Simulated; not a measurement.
# The complex V_Al-H2 in AlAs (F-43m) at charge −1, part 2 of 2

Wanted: the geometry of V_Al-H2 at charge −1 in AlAs (F-43m), and the states that it brings. We take a cell of 64 host atoms with 1 Al taken out and 2 H put in.

Plane-wave PAW DFT, PBE; relaxation and single points of a defect supercell at fixed charge in a uniform background.

So far. Step 2 (Relaxing the atoms, PBE): Neighbours of the added atoms: H64: As8 1.52, H65 2.08, As46 2.90 Å; H65: As31 1.52, H64 2.08, As53 2.90 Å.

### Step 3. Levels and charges at this geometry

Level of this step: plane-wave PAW DFT, PBE; single point of a charged defect supercell on the structure relaxed with PBE.

The relaxed structure is kept and the sampling changed to a 2×2×2 shifted mesh. This run also reports how far each state near the gap is spread.

The sampling is now a 2×2×2 shifted mesh.

Input file qm1.point/input.yaml:

```yaml
crystal:
  checkpoint: "../qm1.relax_smeared.run"
  host: checkpoint
total_charge: -1
basis:
  ecutwfc: 420
  xc_grid: 2
hamiltonian:
  xc: pbe
kpoints:
  mp_grid: { grid: [2, 2, 2], shift: [0.5, 0.5, 0.5] }
scf:
  occupations: { method: fermi_dirac, width: 0.01 }
  max_iter: 60
output:
  forces: true
  eigenvalues: true
  charged_corrections:
    epsilon: 9.5
    static_epsilon: 11.56
    defect_position: [0.5, 0.5, 0.5]
  eigenstates: { localisation: true }
  populations: true
  band_densities: [{ bands: [v1, v1] }, { bands: [c1, c1] }]
  write_density: true
  write_potential: true
  volumetric_format: npy
checkpoint:
  read: "../qm1.relax_smeared.run"
  write: "../qm1.point.run"
  compress: false
  write_wavefunctions: false
  write_every: 100000
```

Run with:

```
$ dft run input.yaml --threads 4 --pin off --max-ram 7536MiB --backend cpu --events-out ev --progress --plain --runs-dir out
```

Numbers of over 12 decimals in the logs are rounded to 6 here.

The log of the run:

```text
[...]
crystal.checkpoint: the structure is that of <dir>, a `relax` run, at its step 7: its result, under pbe at a charge of -1 e; 65 atoms read, 0 with a starting moment; crystal.structure_sha256 for this input is
[...]
Crystal: 65 atoms, lattice volume = 1503.393 Å³
Basis set: ecut = 420 eV, 29423 PW (Γ), exchange–correlation on 160×160×160 points (8 copies of the dense FFT grid, shifted against one another)
Bands: 353, of which v1, the nominal top of the filled ones, is band 288 counted from 1 (287 counted from 0)
Symmetry: 1 space group operations
[...]
k-points: 4 of 8 (time reversal used)
[...]
iter 1 solved again at ethr=1.78e-5 eV; its pass at ethr=3.10e-3 eV (dr2=1.03e-1 eV) is discarded
[...]
SCF iter   7: F=-172113.018311 eV  HF=-172113.018311 eV  |F-HF|=1.76e-8  |Δ(HF+E_count)|=   2.97e-6  Δρ=1.84e-6  dr2=7.45e-8  ethr=1.74e-11  ⟨swp⟩=9.5  Hψ=8943  notcnv=0
SCF 1 converged in 7 iterations: F = -172113.018311 eV  dr2 = 7.45e-8
[...]
SCF converged after 7 iterations
Free energy (F): -172113.018311 eV
[...]
Internal energy: -172113.018311 eV  (E = F + TS)
E sigma→0 (E₀):  -172113.018311 eV
Fermi energy:    6.967180 eV
[...]
--- Forces (eV/Å), atoms counted from 1 ---
  atom   1  Al    -0.00061317     0.00010433     0.00017986
  atom   2  Al     0.01080724    -0.00028896     0.00000298
  [... 5 atoms left out ...]
  atom   8  As    -0.02056388    -0.00487482     0.00443075
  [... 22 atoms left out ...]
  atom  31  As    -0.02052102     0.00611247    -0.00517712
  [... 12 atoms left out ...]
  atom  44  Al     0.01166642     0.00133001     0.00917871
  [... 1 atom left out ...]
  atom  46  As    -0.05454253    -0.10065113    -0.09986956
  [... 4 atoms left out ...]
  atom  51  Al     0.01260584    -0.00986660    -0.00194864
  [... 1 atom left out ...]
  atom  53  As    -0.05465411     0.10055791     0.09999837
  [... 4 atoms left out ...]
  atom  58  Al     0.01245034     0.00987453     0.00183859
  atom  59  Al     0.01187663    -0.00135122    -0.00930433
  [... 4 atoms left out ...]
  atom  64  H      0.10420372     0.09102174    -0.09161835
  atom  65  H      0.10391800    -0.09140335     0.09209349
  max |Σ_I F_I| component: 1.35e-5 eV/Å
--- Charged-cell corrections in eV (Makov–Payne, q = -1.000 e, ε = 9.500 of the electrons, 11.560 with the ions) ---
[...]
E_corr1          = +0.187706  (monopole, q²α_M/2εL)
  F Makov-Payne    = n/a  (the rows are of the electrons' constant alone; dft place-levels tells what screens the charge)
[...]
--- Band table (eV) ---
[...]
[... further k-points left out ...]
--- Löwdin populations: 65 sites ---
  site symbol       q [e]
     0     Al      2.6200
     1     Al      2.6217
  [... 5 atoms left out ...]
     7     As     15.1671
  [... 22 atoms left out ...]
    30     As     15.1671
  [... 12 atoms left out ...]
    43     Al      2.6310
  [... 1 atom left out ...]
    45     As     15.4348
  [... 4 atoms left out ...]
    50     Al      2.6310
  [... 1 atom left out ...]
    52     As     15.4348
  [... 4 atoms left out ...]
    57     Al      2.6310
    58     Al      2.6310
  [... 4 atoms left out ...]
    63      H      0.9546
    64      H      0.9545
  spilling = 0.002949 (of n_electrons = 576.000000)
--- Band densities, each state counted as filled ---
  window                                       electrons  max residual (eV)  cut levels
  bands: [v1, v1]                               2.000000             3.5e-9           0
  bands: [c1, c1]                               2.000000             1.4e-4           0
```

Wall time 4.6 min (4 threads of Arm Neoverse N1, shared host); peak memory 5.1 GiB.

The column dr2 measures how far the density is from self-consistency, as an energy; F and HF (Harris–Foulkes) agree once it is small.

Under PBE at a 2×2×2 shifted mesh the largest force component on this structure is 0.10 eV/Å, so it isn't at rest in these settings.

From eigenstates.tsv, first k-point; energies on the run's zero. The participation number counts the atoms that a state is spread over, of 65; bands count from 0.

```csv
spin,band,energy (eV),occupation,participation,largest share on,share
both,282,5.290,2.00,40.2,As22,0.05
both,283,5.422,2.00,44.8,As40,0.04
both,284,5.478,2.00,32.5,As46,0.09
both,285,5.622,2.00,44.5,As60,0.04
both,286,5.754,2.00,42.1,As46,0.07
both,287,6.160,2.00,9.1,As46,0.22
both,288,7.780,0.00,58.5,Al1,0.03
both,289,7.806,0.00,57.9,Al10,0.03
both,290,7.855,0.00,58.0,Al4,0.03
both,291,8.008,0.00,57.5,Al12,0.03
both,292,8.378,0.00,57.8,Al57,0.04
```

Under PBE at the first k-point of a 2×2×2 shifted mesh, the highest filled state is spread over 9 of 65 atoms, and the lowest empty one, 1.62 eV above it, is spread over 58 of 65 atoms.

Valence electrons by atom (Löwdin), nearest atoms first, with the excess over far atoms of the same element, which can also hold differences between inequivalent host sites (the log counts sites from 0):

```csv
atom,distance from the centre (Å),electrons,excess
H65,1.22,0.955,-
H64,1.23,0.955,-
As53,2.29,15.435,0.081
As46,2.29,15.435,0.081
As31,2.73,15.167,-0.187
As8,2.74,15.167,-0.187
Al59,3.96,2.631,0.010
Al58,3.96,2.631,0.010
```

Smooth density of the highest filled band in the ac plane at fractional y = 0.500, through the centre, with atoms of Al within 0.45 Å of it.

Ten even steps from '0' (0.00 × 1e-2 Å⁻³) to '9' (2.57 × 1e-2 Å⁻³), each cell a mean:
```
00000000000000000000000000000000
00000000000000000000000000000000
00000000000000000000000000000000
00000000000000000000000000110000
00000000000000000000000000110000
00000000000000000000000000000000
00000000000000000000000000000000
00000000000000001222100000000000
00000000000000012477520000000000
00000000000000013699731000000000
00000000000000001345420000000000
00000000000000000001000000000000
00000000000000000122110000000000
00000000000000012478631000000000
00000000000000013699731000000000
00000000000000002355310000000000
00000000000000000111000000000000
00000000000000000000000000000000
00000000000000000000000000000000
00000000000000000000000001110000
00000000000000000000000000110000
00000000000000000000000000000000
00000000000000000000000000000000
00000000000000000000000000000000
```
Columns run along a (11.5 Å), rows up along c (11.5 Å). Atoms in or near the plane, at fractional coordinates: Al at (0.00, 0.00), Al at (0.25, 0.24), Al at (0.00, 0.50), Al at (0.25, 0.76), Al at (0.50, 0.00), Al at (0.75, 0.26), Al at (0.75, 0.74).

Smooth density of the lowest empty band in the ac plane at fractional y = 0.500, through the centre, with atoms of Al within 0.45 Å of it.

Ten even steps from '_' (0.01 × 1e-3 Å⁻³) to '@' (4.09 × 1e-3 Å⁻³), each cell a mean:
```
..----::..____________________..::==++--..______________________
++%%##++==--::......________..--**@@@@##==--::....____________::
++######****++==--......______::++%%@@%%##**==--::..________..::
::--==++**##%%##++--......____..::==++********++--..__________..
......::::==**++--::::..............::::--======::....________..
..________......__..::........____________....____....________..
..........::--::....::....______________..::--........______....
..::--==++**##**==::::..__________....::==**%%##==::..________..
--++**##%%##**++--::..____________..::--==******==::......____..
++%%%%%%**++==::....______________....::------::::..__________::
==####++--......______________________......__________________..
..::==::______________________________________________________..
::==++--..____________________________________________________..
++%%%%**==--::....________________................____________::
==##%%%%##**++--::..______________..::--========::......______::
::==++**######**==::..____________..::--==**%%##++::......____..
..::::--==++**++--::::....__________....--++**==::::..________..
..________..........::......______________....______..________..
....____..::::::....::......................::........________..
..::::--==**%%##==--::..........::::--====++**++--..__________..
--++******####**==::......____..--++########**==::..________..::
**%%%%##++++==--::..________..--**@@@@%%##++==::..__________..--
==****==::........__________..::++%%%%++--::....______________..
__..::..______________________....::--::________________________
```
Columns run along a (11.5 Å), rows up along c (11.5 Å). Atoms in or near the plane, at fractional coordinates: Al at (0.00, 0.00), Al at (0.25, 0.24), Al at (0.00, 0.50), Al at (0.25, 0.76), Al at (0.50, 0.00), Al at (0.75, 0.26), Al at (0.75, 0.74).

Electrostatic potential energy in the ac plane at fractional y = 0.500, through the centre, with atoms of Al within 0.45 Å of it. With pseudopotentials it is smooth inside the atoms' cores, unlike the true potential.

Values in eV, 13 rows by 16 columns, each cell a mean:
```
-7  1  9 10 10  9  5 -6 -7  1  9 10 10  9  4 -7
 6  8  8  7  6  8  8  7  6  8  8  8  8  8  8  7
10  9  4 -7 -7  1  9 10 10  9  5 -6 -6  3  9 10
10  9  3 -8 -7  0  9 10 11 10  3 -7 -6  0  9 10
 8  8  8  5  4  7  9 10 10  9  7  3  2  7  8  9
-5  4  9 10 10 10  9  9 10 10 10 10 10  9  6 -4
-5 -2  9 10 10 10 10  9 10 11 11 11 10 10  3 -7
-2  5  8  9  9  9  9  9 10  9  9 10  9  9  7  0
 9  9  7  1  0  6  9 10 10  9  7 -1 -2  6  9  9
10  9  3 -8 -6 -1  9 10 10 10  2 -7 -5 -1  9 10
10  9  5 -5 -6  3  9 10 10  9  6 -3 -4  5  9 10
 3  7  8  8  8  8  8  5  3  7  8  9  9  9  8  4
-7  0  9 10 10  9  4 -7 -6 -1  9 10 10  9  3 -7
```
Columns run along a (11.5 Å; values clipped at the 3rd and 97th percentile), rows up along c (11.5 Å). Atoms in or near the plane, at fractional coordinates: Al at (0.00, 0.00), Al at (0.25, 0.24), Al at (0.00, 0.50), Al at (0.25, 0.76), Al at (0.50, 0.00), Al at (0.75, 0.26), Al at (0.75, 0.74).

From the caveats of place-levels on the PBE run of this state at a 2×2×2 shifted mesh, each cut to its opening words:

- charge −1: it parts from the run at its places by a charge that spreads by about 3 Å along one vector (2 Å or more is wide), by its potential at epsilon 9.5, taken for [...]
- charge −1: its displacements don't fall off away from the defect: farther atoms stand 0.019 Å off the host's places

### Step 4. Results

```
charge                                                                 : −1
total moment                                                           : none, the run has no spin polarisation
energy gained in the first finished relaxation of this state as set up : 1.36 eV, from the start as set up
largest displacement from the places given at the start                : 0.30 Å
atoms nearest to the centre                                            : H 1.22, H 1.23, As 2.29, As 2.29, As 2.73, As 2.74 Å
highest filled state at the first k-point                              : spread over 9 of 65 atoms
lowest empty state at the first k-point                                : 1.62 eV above it, spread over 58 of 65 atoms
```

In words: At charge −1 the cell relaxes by 1.36 eV from its start (a figure that depends in part on that start) in its first finished relaxation; after the last one (PBE) atoms stand up to 0.30 Å from the places given at the start; at the first k-point the highest filled state is spread over 9 of 65 atoms and the lowest empty one lies 1.62 eV above it. place-levels (PBE) holds charge −1 at 0 μB, and puts (0/−1) at 0.35 eV above the valence top, with a gap of 1.50 eV. The energy fell by 1.360 eV from the randomly displaced start; against the sites as typed, H65 ends farthest off, by 0.30 Å, once the mean shift is taken out. Against a neutral run at the same places, place-levels reads the difference in charge as wide (3.02 Å where it is widest against the cell, wide from 1.98 Å); the carrier so read can be that of either run. Keep in mind: PBE makes the gap too small and tends to spread out bound carriers; force components of up to 0.10 eV/Å remain in a run at the final settings.

[Logs are printed without paths, hosts, clocks, repeated set-up lines and the standing remarks that a program may print on its own settings, such as how far it seeks lower states.]

[Hosts, paths, dates, database ids (printed as entryN), source tags and the programs' standing remarks are cut or masked in the printed files.]

[A defect's name tells the site on which it was built; relaxed atoms can leave that site.]

[For some hosts the program warned that the k-mesh of the response run may be too coarse for force constants and the static dielectric constant; such warnings are not shown here.]
